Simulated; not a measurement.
**How the geometry moves the gap of CsPb2Cl5 (I4/mcm)**

Wanted: the change of the gap of CsPb2Cl5 (I4/mcm) on relaxing cell and ions.

Method: LDA, HSE06 and G0W0, plane waves, PAW.

### 1. Starting point

Symmetry: I4/mcm, No. 140, tetragonal system. The conventional cell has a = 8.107 Å, b = 8.107 Å, c = 14.698 Å, α = 90.00°, β = 90.00°, γ = 90.00°. Nearest to Cs lie 10 Cl at 3.57 to 3.67 Å. Pb has 8 Cl at 2.74 to 3.21 Å nearest. Nearest to Cl lie 3 Pb at 2.74 to 3.21 Å and 2 Cs at 3.57 Å. Cl has 4 Pb at 3.02 Å and 2 Cs at 3.67 Å nearest. Farther neighbours and most contacts between anions are not listed.

The cell and positions come from the Crystallography Open Database and are kept as given unless a step says otherwise. Spin-orbit coupling is left out unless a step names it. The default PAW set here is soft_2. Its files were made with PBE.

### 2. LDA bands at the given cell

Levels along a band path, at the cheap level, show where the edges lie and whether the meshes to come will hold them.

This step: DFT, LDA, plane waves, PAW.

Contents of input.yaml:

```yaml
crystal:
  lattice:
    - [-4.0535, 4.0535, 7.349]
    - [4.0535, -4.0535, 7.349]
    - [4.0535, 4.0535, -7.349]
  atoms:
    - { symbol: Cs, position: [0.25, 0.25, 0.0] }
    - { symbol: Cs, position: [0.75, 0.75, 0.0] }
    - { symbol: Pb, position: [0.33162, 0.16838, 0.5] }
    - { symbol: Pb, position: [0.16838, 0.66838, 0.83676] }
    - { symbol: Pb, position: [0.66838, 0.83162, 0.5] }
    - { symbol: Pb, position: [0.83162, 0.33162, 0.16324] }
    - { symbol: Cl, position: [0.2805, 0.4707, 0.5] }
    - { symbol: Cl, position: [0.4707, 0.9707, 0.1902] }
    - { symbol: Cl, position: [0.9707, 0.7805, 0.5] }
    - { symbol: Cl, position: [0.7805, 0.2805, 0.8098] }
    - { symbol: Cl, position: [0.2195, 0.7195, 0.1902] }
    - { symbol: Cl, position: [0.0293, 0.2195, 0.5] }
    - { symbol: Cl, position: [0.5293, 0.0293, 0.8098] }
    - { symbol: Cl, position: [0.7195, 0.5293, 0.5] }
    - { symbol: Cl, position: [0.0, 0.0, 0.0] }
    - { symbol: Cl, position: [0.5, 0.5, 0.0] }
kpoints:
  mp_grid: { grid: [4, 4, 4] }
  band_path:
    path:
      - [[0.0, 0.0, 0.0], [0.0, 0.0, 0.5], [0.25, 0.25, 0.25], [0.0, 0.5, 0.0], [0.0, 0.0, 0.0], [0.5, 0.5, -0.5], [0.32605782, 0.67394218, -0.32605782]]
      - [[-0.32605782, 0.32605782, 0.32605782], [0.0, 0.0, 0.0]]
      - [[0.0, 0.0, 0.5], [-0.15211564, 0.15211564, 0.5]]
      - [[0.5, 0.5, -0.15211564], [0.5, 0.5, -0.5]]
    npoints: 10
hamiltonian:
  xc: lda
scf:
  occupations: { method: fermi_dirac, width: 0.02 }
  n_extra_bands: 9
output:
  eigenvalues: true
  write_density: true
  write_potential: true
  elf: true
  volumetric_format: npy
```

Run with:

```
dft run input.yaml --threads 3 --pin off --max-ram 92160MiB --backend cuda --events-out ev --progress --plain --runs-dir out --devices 1 --max-vram 13GiB
```

Numbers of over 12 decimals in the logs are rounded to 6 here.

What it wrote:

```text
scf.n_extra_bands = 9 over 72 filled bands (N_el = 144.0): the run solves 81 bands
GPUs: using 1 of 1 available (devices: 1).
Engine: dft, x86_64-unknown-linux-gnu
Pseudopotentials: kind: paw
Pseudopotential: Cs, paw, valence charge 9, recommended cutoff 420 eV (normal), Cs.paw
Pseudopotential: Pb, paw, valence charge 14, recommended cutoff 420 eV (normal), Pb.paw
Pseudopotential: Cl, paw, valence charge 7, recommended cutoff 420 eV (normal), Cl.paw
Functional definition: SPW92
  exchange = slater_x
  correlation = pw_c
device memory: the entry about to start is reckoned to put 6.9 GiB on a device that reports 43.3 GiB free (of which the cap on the GPU budget leaves the run 13.0 GiB)
GPU FFT provider: cuFFT
GPU libraries: cuBLAS 13.8.2, cuFFT 12.4.0, cuSOLVER 12.3.4
Crystal: 16 atoms, lattice volume = 483.002 Å³
Basis set: ecut = 420 eV, 9485 PW (Γ)
Bands: 81, of which v1, the nominal top of the filled ones, is band 72 counted from 1 (71 counted from 0)
Symmetry: 16 space group operations
Space group: I4/mcm (ITA 140), of the structure as read, at distance tolerance 7.8e-5 Å
k-points: 13 of 64
Non-local potential: Cs, projectors of the file, l = 0: 3, l = 1: 2, l = 2: 2, l = 3: 2
Non-local potential: Pb, projectors of the file, l = 0: 2, l = 1: 2, l = 2: 2, l = 3: 2
Non-local potential: Cl, projectors of the file, l = 0: 2, l = 1: 2, l = 2: 2
PAW form: soft (Blöchl's): semilocal exchange-correlation on the pseudo side does not see the compensation charge
PAW frozen core: Cs, regenerated for the run's functional, and the local potential with it (the file was generated under x = pbe(κ = 0.804, μ = 0.219515), c = pbe(β = 0.066725))
PAW frozen core: Pb, regenerated for the run's functional, and the local potential with it (the file was generated under x = pbe(κ = 0.804, μ = 0.219515), c = pbe(β = 0.066725))
PAW frozen core: Cl, regenerated for the run's functional, and the local potential with it (the file was generated under x = pbe(κ = 0.804, μ = 0.219515), c = pbe(β = 0.066725))
PAW one-centre angular grid: Cs, 194 points (default); XC on 64 Gauss nodes
PAW one-centre angular grid: Pb, 590 points (default); XC on 64 Gauss nodes
PAW one-centre angular grid: Cl, 110 points (default); XC on 64 Gauss nodes
Initial density: superposition of atomic densities (neutral atoms: chi_scale 0, normalization atom), corrected by the library's trained network
Initial wavefunctions: pseudopotential atomic-orbital guess
GPU buffer pool allocated for 262144 grid points (all kernels)
GPU transforms: local potential and band sums: pruned to the plane-wave sphere, on 64×64×64
Functional: x = slater, c = lda
SCF iter   1: F=—  HF=-67881.797988 eV  |F-HF|=—  |Δ(HF+E_count)|=         —  Δρ=6.31e-3  dr2=2.36e-1  ethr=1.77e-3  ⟨swp⟩=8.6  Hψ=5049  notcnv=0
preconditioner: auto → Resta (q_TF=auto, 2.230 Å⁻¹)  ε∞=3.6  [insulator: Δε(μ)=3.475 eV  Ē_g=12.499 eV  σ=0.020 eV  W_gap=1.00  n_scr=88 (ndim 8)  ℏωp=20.3 eV  f_vac=0.077  D(μ)=0.00/eV (n_scr^D=0)  ε∞_Penn≈3.6]
SCF iter   2: F=—  HF=-67881.732935 eV  |F-HF|=—  |Δ(HF+E_count)|=   6.51e-2  Δρ=2.86e-3  dr2=3.21e-2  ethr=1.64e-4  ⟨swp⟩=2.2  Hψ=2272  notcnv=0  defer=30
SCF iter   3: F=—  HF=-67881.723706 eV  |F-HF|=—  |Δ(HF+E_count)|=   9.23e-3  Δρ=7.73e-4  dr2=2.83e-3  ethr=2.23e-5  ⟨swp⟩=2.3  Hψ=1687  notcnv=0  defer=30
SCF iter   4: F=—  HF=-67881.723178 eV  |F-HF|=—  |Δ(HF+E_count)|=   5.27e-4  Δρ=1.29e-4  dr2=1.20e-4  ethr=1.97e-6  ⟨swp⟩=2.3  Hψ=1529  notcnv=0  defer=30
SCF iter   5: F=—  HF=-67881.723253 eV  |F-HF|=—  |Δ(HF+E_count)|=   7.44e-5  Δρ=3.47e-5  dr2=8.27e-6  ethr=8.33e-8  ⟨swp⟩=2.0  Hψ=1906  notcnv=0  defer=30
SCF iter   6: F=—  HF=-67881.723519 eV  |F-HF|=—  |Δ(HF+E_count)|=   2.66e-4  Δρ=1.25e-5  dr2=1.23e-6  ethr=5.74e-9  ⟨swp⟩=2.0  Hψ=1773  notcnv=0  defer=30
SCF iter   7: F=-67881.723519 eV  HF=-67881.723519 eV  |F-HF|=7.64e-9  |Δ(HF+E_count)|=   1.02e-7  Δρ=2.84e-6  dr2=4.47e-8  ethr=6.94e-11  ⟨swp⟩=7.9  Hψ=4123  notcnv=0
SCF 1 converged in 7 iterations: F = -67881.723519 eV  dr2 = 4.47e-8
[...]
device memory: the entry about to start is reckoned to put 5.8 GiB on a device that reports 41.2 GiB free (of which the cap on the GPU budget leaves the run 13.0 GiB)
NSCF: frozen V_eff on 94 k-points
SCF converged after 7 iterations
Free energy (F): -67881.723519 eV
Harris-Foulkes:  -67881.723519 eV  (|F-HF|=7.64e-9)
Internal energy: -67881.723519 eV  (E = F + TS)
E sigma→0 (E₀):  -67881.723519 eV
Fermi energy:    5.009538 eV
--- Per-component energies (eV) ---
  E_band       = -689.114534
  E_kinetic    = 3037.582631
  E_local      = -9219.550396  (includes V_loc(G=0)·N_el)
  E_nonlocal   = 1784.100359
  E_hartree    = 3530.990406
  E_xc         = -2281.385574
  E_vxc        = -2001.103117  (∫ρ·V_xc dr)
  E_paw        = -56455.144488  (= ΣΔE_a)
  E_vpaw       = -1352.132639  (= ΣTr[D̂ρ^β])
  E_aug_tail   = 0.001173  (compensation charges beyond the density's cutoff)
  E_ewald      = -8280.452805
  E_core_change = 2.135175  (= ΣΔE_core)
  E_smearing   = -0.000000  (= −TS)
  E_closure    = -0.000000  (closes the sum)
  Σ components = -67881.723519   (vs F -67881.723519, Δ=0.00e0)
--- Band table (eV; the first three rows and the last of 13) ---
  k-point 0: bands = [... 68 lower, 2.6607, 2.6728, 2.9403, 2.9403, 6.8191, 7.1620, 7.2695, 7.4374, ... 5 higher]
  k-point 1: bands = [... 68 lower, 2.6440, 2.8262, 2.9254, 3.1013, 6.9307, 7.2850, 7.3761, 7.7002, ... 5 higher]
  k-point 2: bands = [... 68 lower, 2.9297, 2.9498, 2.9747, 3.0652, 6.8774, 6.8953, 7.4850, 7.5310, ... 5 higher]
  k-point 12: bands = [... 68 lower, 2.7629, 2.8870, 2.9604, 2.9604, 6.7854, 6.8629, 7.0178, 7.4014, ... 5 higher]
```

Wall time 19 s (1 × NVIDIA H100 80GB HBM3 (shared by 6 runs) with 3 threads of AMD EPYC 7R13 (Zen 3), shared host); peak memory 1.2 GiB.

Numbers from this step:

* filled bands: 72
* gap: 3.585 eV
* valence top at: k = (-0.261, 0.261, 0.261)
* conduction bottom at: M
* least direct gap: 3.753 eV

The gap is indirect, with the least direct gap 0.17 eV higher.

### 3. The relaxed cell

Cell and ions were relaxed with LDA; that run is not shown. It left this cell:

It takes space group I4/mcm (No. 140, tetragonal). Conventional cell: a = 7.901 Å, b = 7.901 Å, c = 14.110 Å, α = 90.00°, β = 90.00°, γ = 90.00°. Nearest to Cs lie 10 Cl at 3.46 to 3.53 Å. Nearest to Pb lie 8 Cl at 2.76 to 3.07 Å. Nearest to Cl lie 3 Pb at 2.76 to 3.07 Å and 2 Cs at 3.46 Å. Nearest to Cl lie 4 Pb at 2.96 Å and 2 Cs at 3.53 Å. Farther neighbours and most contacts between anions are not listed.

### 4. LDA at the relaxed cell

The cell differs from the one that the last finished run ended in (a 9.320 → 8.999 Å, b 9.320 → 8.999 Å, c 9.320 → 8.999 Å, α 128.4 → 127.9°, β 128.4 → 127.9°, γ 75.9 → 76.8°).

input.yaml, the sections that differ from step 2:

```yaml
crystal:
  lattice:
    - [-3.95050964, 3.95050964, 7.0549338194]
    - [3.95050964, -3.95050964, 7.0549338194]
    - [3.95050964, 3.95050964, -7.0549338194]
  atoms:
    - { symbol: Cs, position: [0.25, 0.25, 0.0] }
    - { symbol: Cs, position: [0.75, 0.75, 0.0] }
    - { symbol: Pb, position: [0.3378301747, 0.1621698253, 0.5] }
    - { symbol: Pb, position: [0.1621698253, 0.6621698253, 0.8243396506] }
    - { symbol: Pb, position: [0.6621698253, 0.8378301747, 0.5] }
    - { symbol: Pb, position: [0.8378301747, 0.3378301747, 0.1756603494] }
    - { symbol: Cl, position: [0.2802672829, 0.477243825, 0.5] }
    - { symbol: Cl, position: [0.477243825, 0.977243825, 0.1969765422] }
    - { symbol: Cl, position: [0.977243825, 0.7802672829, 0.5] }
    - { symbol: Cl, position: [0.7802672829, 0.2802672829, 0.8030234578] }
    - { symbol: Cl, position: [0.2197327171, 0.7197327171, 0.1969765422] }
    - { symbol: Cl, position: [0.022756175, 0.2197327171, 0.5] }
    - { symbol: Cl, position: [0.522756175, 0.022756175, 0.8030234578] }
    - { symbol: Cl, position: [0.7197327171, 0.522756175, 0.5] }
    - { symbol: Cl, position: [0.0, 0.0, 0.0] }
    - { symbol: Cl, position: [0.5, 0.5, 0.0] }
output:
  eigenvalues: true
# kpoints, hamiltonian, scf: as in step 2
```

What it wrote:

```text
[...]
GPUs: using 1 of 1 available (devices: 1).
[...]
GPU FFT provider: cuFFT
GPU libraries: cuBLAS 13.8.2, cuFFT 12.4.0, cuSOLVER 12.3.4
Crystal: 16 atoms, lattice volume = 440.412 Å³
Basis set: ecut = 420 eV, 8531 PW (Γ)
Bands: 81, of which v1, the nominal top of the filled ones, is band 72 counted from 1 (71 counted from 0)
[... 1 set-up line as in the run before ...]
[...]
k-points: 13 of 64
[...]
--- Band table (eV; the first three rows and the last of 13) ---
  k-point 0: bands = [... 68 lower, 3.5491, 3.5564, 4.0049, 4.0049, 7.9638, 8.3031, 8.3990, 8.4032, ... 5 higher]
  k-point 1: bands = [... 68 lower, 3.6204, 3.8360, 3.9756, 4.1661, 8.1185, 8.3055, 8.4500, 8.6899, ... 5 higher]
  k-point 2: bands = [... 68 lower, 3.9698, 4.0055, 4.0312, 4.1431, 8.0754, 8.0866, 8.4665, 8.5649, ... 5 higher]
  k-point 12: bands = [... 68 lower, 3.6797, 4.0101, 4.0385, 4.0385, 7.9071, 7.9670, 8.1947, 8.4181, ... 5 higher]
[key lines of the parts left out:]
SCF converged after 7 iterations
Free energy (F): -67882.006481 eV
Fermi energy:    6.123026 eV
```

Elapsed: 10 s, on 1 × NVIDIA H100 80GB HBM3 (shared by 6 runs) with 3 threads; peak memory 1.1 GiB.

Numbers from this step:

* gap: 3.602 eV
* valence top at: k = (0.250, -0.250, -0.500)
* conduction bottom at: M
* least direct gap: 3.825 eV

The gap is indirect, with the least direct gap 0.22 eV higher.

### 5. HSE06 at the relaxed cell

The screened hybrid is the usual rung above semilocal functionals: a quarter of exact exchange, cut off beyond a few ångström.

This step: DFT, HSE06, plane waves, PAW.

input.yaml, the sections that differ from step 4:

```yaml
kpoints:
  mp_grid: { grid: [4, 4, 4] }
  band_path:
    path:
      - [0.0, 0.0, 0.0]
      - [0.0, 0.0, 0.5]
      - [0.25, 0.25, 0.25]
      - [0.0, 0.5, 0.0]
      - [0.5, 0.5, -0.5]
      - [0.32605782, 0.67394218, -0.32605782]
      - [-0.32605782, 0.32605782, 0.32605782]
      - [-0.15211564, 0.15211564, 0.5]
      - [-0.260846256, 0.260846256, 0.260846256]
      - [0.0, 0.0, 0.35]
      - [0.25, -0.25, -0.5]
    npoints: 1
hamiltonian:
  xc: hse06
scf:
  occupations: { method: fixed }
  n_extra_bands: 9
# crystal, output: as in step 4
```

What it wrote:

```text
[...]
GPUs: using 1 of 1 available (devices: 1).
[...]
davidson cushion auto → on  (no smearing: the cushion is to keep the highest requested band from converging to the state above it; pin scf.eigensolver.cushion to override)
[...]
GPU FFT provider: cuFFT
GPU libraries: cuBLAS 13.8.2, cuFFT 12.4.0, cuSOLVER 12.3.4
Crystal: 16 atoms, lattice volume = 440.412 Å³
Basis set: ecut = 420 eV, 8531 PW (Γ)
[...]
E sigma→0 (E₀):  -69815.280986 eV
Fermi energy:    3.922607 eV
[...]
--- Band table (eV; the first three rows and the last of 13) ---
  k-point 0: bands = [... 68 lower, 2.8860, 3.1474, 3.6202, 3.6202, 8.7256, 9.0257, 9.1450, 9.1456, ... 5 higher]
  k-point 1: bands = [... 68 lower, 3.2105, 3.4403, 3.5549, 3.7728, 8.8758, 9.0522, 9.2784, 9.4320, ... 5 higher]
  k-point 2: bands = [... 68 lower, 3.5282, 3.5773, 3.6743, 3.7821, 8.8445, 8.8486, 9.2340, 9.3969, ... 5 higher]
  k-point 12: bands = [... 68 lower, 3.2182, 3.5781, 3.6527, 3.6527, 8.6679, 8.8183, 8.9561, 9.1589, ... 5 higher]
[key lines of the parts left out:]
Free energy (F): -69815.280986 eV
```

Run time: 3.9 min. Hardware: 1 × NVIDIA H100 80GB HBM3 (shared by 6 runs) with 3 threads; peak memory 2.7 GiB.

Numbers from this step:

* gap: 4.745 eV
* valence top at: v'
* conduction bottom at: M
* least direct gap: 4.984 eV

The gap stands +1.14 eV against LDA.

### 6. G0W0 at the relaxed cell

Now the one-shot GW correction: screening in the RPA, then the self-energy of the levels asked for.

This step: G0W0 on LDA, plane waves, PAW.

input.yaml, as its differences from that of step 5:

```diff
@@ -24,22 +24,11 @@
   mp_grid: { grid: [4, 4, 4] }
-  band_path:
-    path:
-      - [0.0, 0.0, 0.0]
-      - [0.0, 0.0, 0.5]
-      - [0.25, 0.25, 0.25]
-      - [0.0, 0.5, 0.0]
-      - [0.5, 0.5, -0.5]
-      - [0.32605782, 0.67394218, -0.32605782]
-      - [-0.32605782, 0.32605782, 0.32605782]
-      - [-0.15211564, 0.15211564, 0.5]
-      - [-0.260846256, 0.260846256, 0.260846256]
-      - [0.0, 0.0, 0.35]
-      - [0.25, -0.25, -0.5]
-    npoints: 1
 hamiltonian:
-  xc: hse06
+  xc: lda
 scf:
   occupations: { method: fixed }
-  n_extra_bands: 9
-output:
-  eigenvalues: true
+gw:
+  n_empty_bands: 464
+  ecut_chi: 60
+  qp_bands: [v4, c4]
+  qp_kpoints: band_edges
+  screening: { model: contour_deformation }
```

What it wrote:

```text
GPUs: using 1 of 1 available (devices: 1).
[...]
GPU FFT provider: cuFFT
GPU libraries: cuBLAS 13.8.2, cuFFT 12.4.0, cuSOLVER 12.3.4
Crystal: 16 atoms, lattice volume = 440.412 Å³
Basis set: ecut = 420 eV, 8531 PW (Γ)
Bands: 88, of which v1, the nominal top of the filled ones, is band 72 counted from 1 (71 counted from 0)
[... 1 set-up line as in the run before ...]
[...]
k-points: 13 of 64
[...]
0    76      8.4032    -9.6750    -3.2136   -14.0195  0.8092     9.5482     9.5340  root
[...]
12    73      7.9071    -8.3068    -3.2850   -12.7744  0.8180     9.1047     9.0896  root
    12    74      7.9670    -8.0173    -3.3376   -12.4034  0.8195     9.0274     9.0155  root
    12    75      8.1947    -9.3266    -3.2563   -13.7556  0.8127     9.3823     9.3674  root
    12    76      8.4181    -9.8268    -3.1733   -14.1251  0.8089     9.5571     9.5432  root
[key lines of the parts left out:]
SCF converged after 7 iterations
Free energy (F): -67882.006481 eV
Fermi energy:    4.305193 eV
```

Elapsed: 1.8 min, on 1 × NVIDIA H100 80GB HBM3 (shared by 6 runs) with 3 threads; peak memory 2.9 GiB.

Numbers from this step:

```yaml
bands_summed: 536
rpa_eps_infinity_on_this_mesh_eigenvalues: 3.455, 4.617, 4.617
plane_waves_in_the_screening_matrix: 453
g0w0_gap_on_the_mesh: 5.098 eV
k_of_the_valence_top: 0.25, -0.25, -0.5
k_of_the_conduction_bottom: -0.5, -0.5, -0.5
starting_gap_on_the_mesh: 3.602 eV
least_direct_g0w0_gap_on_the_computed_points: 5.400 eV
```

The gap on the mesh goes from 3.60 eV to 5.10 eV, a correction of +1.50 eV, though a band edge has moved to another state.

### 7. G0W0 at the given cell

Contents of input.yaml:

```yaml
crystal:
  lattice:
    - [-4.0535, 4.0535, 7.349]
    - [4.0535, -4.0535, 7.349]
    - [4.0535, 4.0535, -7.349]
  atoms:
    - { symbol: Cs, position: [0.25, 0.25, 0.0] }
    - { symbol: Cs, position: [0.75, 0.75, 0.0] }
    - { symbol: Pb, position: [0.33162, 0.16838, 0.5] }
    - { symbol: Pb, position: [0.16838, 0.66838, 0.83676] }
    - { symbol: Pb, position: [0.66838, 0.83162, 0.5] }
    - { symbol: Pb, position: [0.83162, 0.33162, 0.16324] }
    - { symbol: Cl, position: [0.2805, 0.4707, 0.5] }
    - { symbol: Cl, position: [0.4707, 0.9707, 0.1902] }
    - { symbol: Cl, position: [0.9707, 0.7805, 0.5] }
    - { symbol: Cl, position: [0.7805, 0.2805, 0.8098] }
    - { symbol: Cl, position: [0.2195, 0.7195, 0.1902] }
    - { symbol: Cl, position: [0.0293, 0.2195, 0.5] }
    - { symbol: Cl, position: [0.5293, 0.0293, 0.8098] }
    - { symbol: Cl, position: [0.7195, 0.5293, 0.5] }
    - { symbol: Cl, position: [0.0, 0.0, 0.0] }
    - { symbol: Cl, position: [0.5, 0.5, 0.0] }
kpoints:
  mp_grid: { grid: [4, 4, 4] }
hamiltonian:
  xc: lda
scf:
  occupations: { method: fixed }
gw:
  n_empty_bands: 509
  ecut_chi: 60
  qp_bands: [v4, c4]
  qp_kpoints: band_edges
  screening: { model: contour_deformation }
```

What it wrote:

```text
GPUs: using 1 of 1 available (devices: 1).
[...]
GPU FFT provider: cuFFT
GPU libraries: cuBLAS 13.8.2, cuFFT 12.4.0, cuSOLVER 12.3.4
Crystal: 16 atoms, lattice volume = 483.002 Å³
Basis set: ecut = 420 eV, 9485 PW (Γ)
Bands: 88, of which v1, the nominal top of the filled ones, is band 72 counted from 1 (71 counted from 0)
[... 1 set-up line as in the run before ...]
[...]
k-points: 13 of 64
[...]
0    76      7.4374    -9.4114    -3.1867   -13.7465  0.8068     8.6017     8.5857  root
[...]
12    73      6.7854    -7.9785    -3.2931   -12.4595  0.8148     7.9902     7.9732  root
    12    74      6.8629    -7.6008    -3.2614   -11.9068  0.8184     7.9202     7.9074  root
    12    75      7.0178    -9.1784    -3.1956   -13.5423  0.8091     8.2023     8.1861  root
    12    76      7.4014    -9.4347    -3.1290   -13.6924  0.8075     8.5453     8.5301  root
[key lines of the parts left out:]
SCF converged after 7 iterations
Free energy (F): -67881.723519 eV
Fermi energy:    3.198554 eV
```

Wall time 2.4 min (1 × NVIDIA H100 80GB HBM3 (shared by 6 runs) with 3 threads); peak memory 3.2 GiB; 3.9 min of CPU time.

This step gave:

- bands summed: 581
- RPA ε∞ on this mesh (eigenvalues): 3.182, 4.235, 4.235
- plane waves in the screening matrix: 509
- G0W0 gap on the mesh: 5.191 eV
- k of the valence top: 0.25, -0.25, -0.5
- k of the conduction bottom: -0.5, -0.5, -0.5
- starting gap on the mesh: 3.587 eV
- least direct G0W0 gap on the computed points: 5.414 eV

The gap on the mesh goes from 3.59 eV to 5.19 eV, a correction of +1.60 eV, though a band edge has moved to another state.

### 8. Together

G0W0 rows are gaps on the mesh, lowered by the amount that the mesh misses the start's edges, a rough step that assumes the same correction there.

| level | given cell (eV) | relaxed cell (eV) | change (eV) |
| --- | --- | --- | --- |
| LDA | 3.59 | 3.60 | +0.02 |
| HSE06 | - | 4.75 | - |
| G0W0@LDA | 5.19 | 5.10 | −0.09 |

### 9. Results

```json
{
  "volume change": "−8.8 %",
  "LDA, given cell": "3.59 eV",
  "LDA, relaxed cell": "3.60 eV",
  "HSE06, relaxed cell": "4.75 eV",
  "G0W0@LDA, relaxed cell": "5.10 eV",
  "G0W0@LDA, given cell": "5.19 eV",
  "known limits": "not at the basis limit; no spin-orbit coupling"
}
```

Relaxation changes the volume by −8.8 % and the gap by +0.02 eV (LDA) and −0.09 eV (G0W0@LDA). Bands and cutoff are finite, so the gap is not at the basis limit. The miss can reach some tenths of an eV and take either sign; the mesh is an error of its own. Where an edge is built on 6p states of lead, bismuth or thallium, scalar-relativistic gaps usually stand too wide, by a few tenths to over one eV. The many-body steps are scalar-relativistic: spin-orbit coupling is not in them.

[Paths, hosts, dates, memory and timing lines, banners, echoed tables and standing remarks are left out of the program output.]

[Logs are printed without paths, hosts, clocks, repeated set-up lines and the standing remarks that a program may print on its own settings, such as how far it seeks lower states.]

[Runs of the session that timed out or met a known fault of the program may be left out.]

[Cells called generated may have been cut or substituted from an entry of the Crystallography Open Database or the Materials Project.]

[Hosts, paths, dates, database ids (printed as entryN), source tags and the programs' standing remarks are cut or masked in the printed files.]
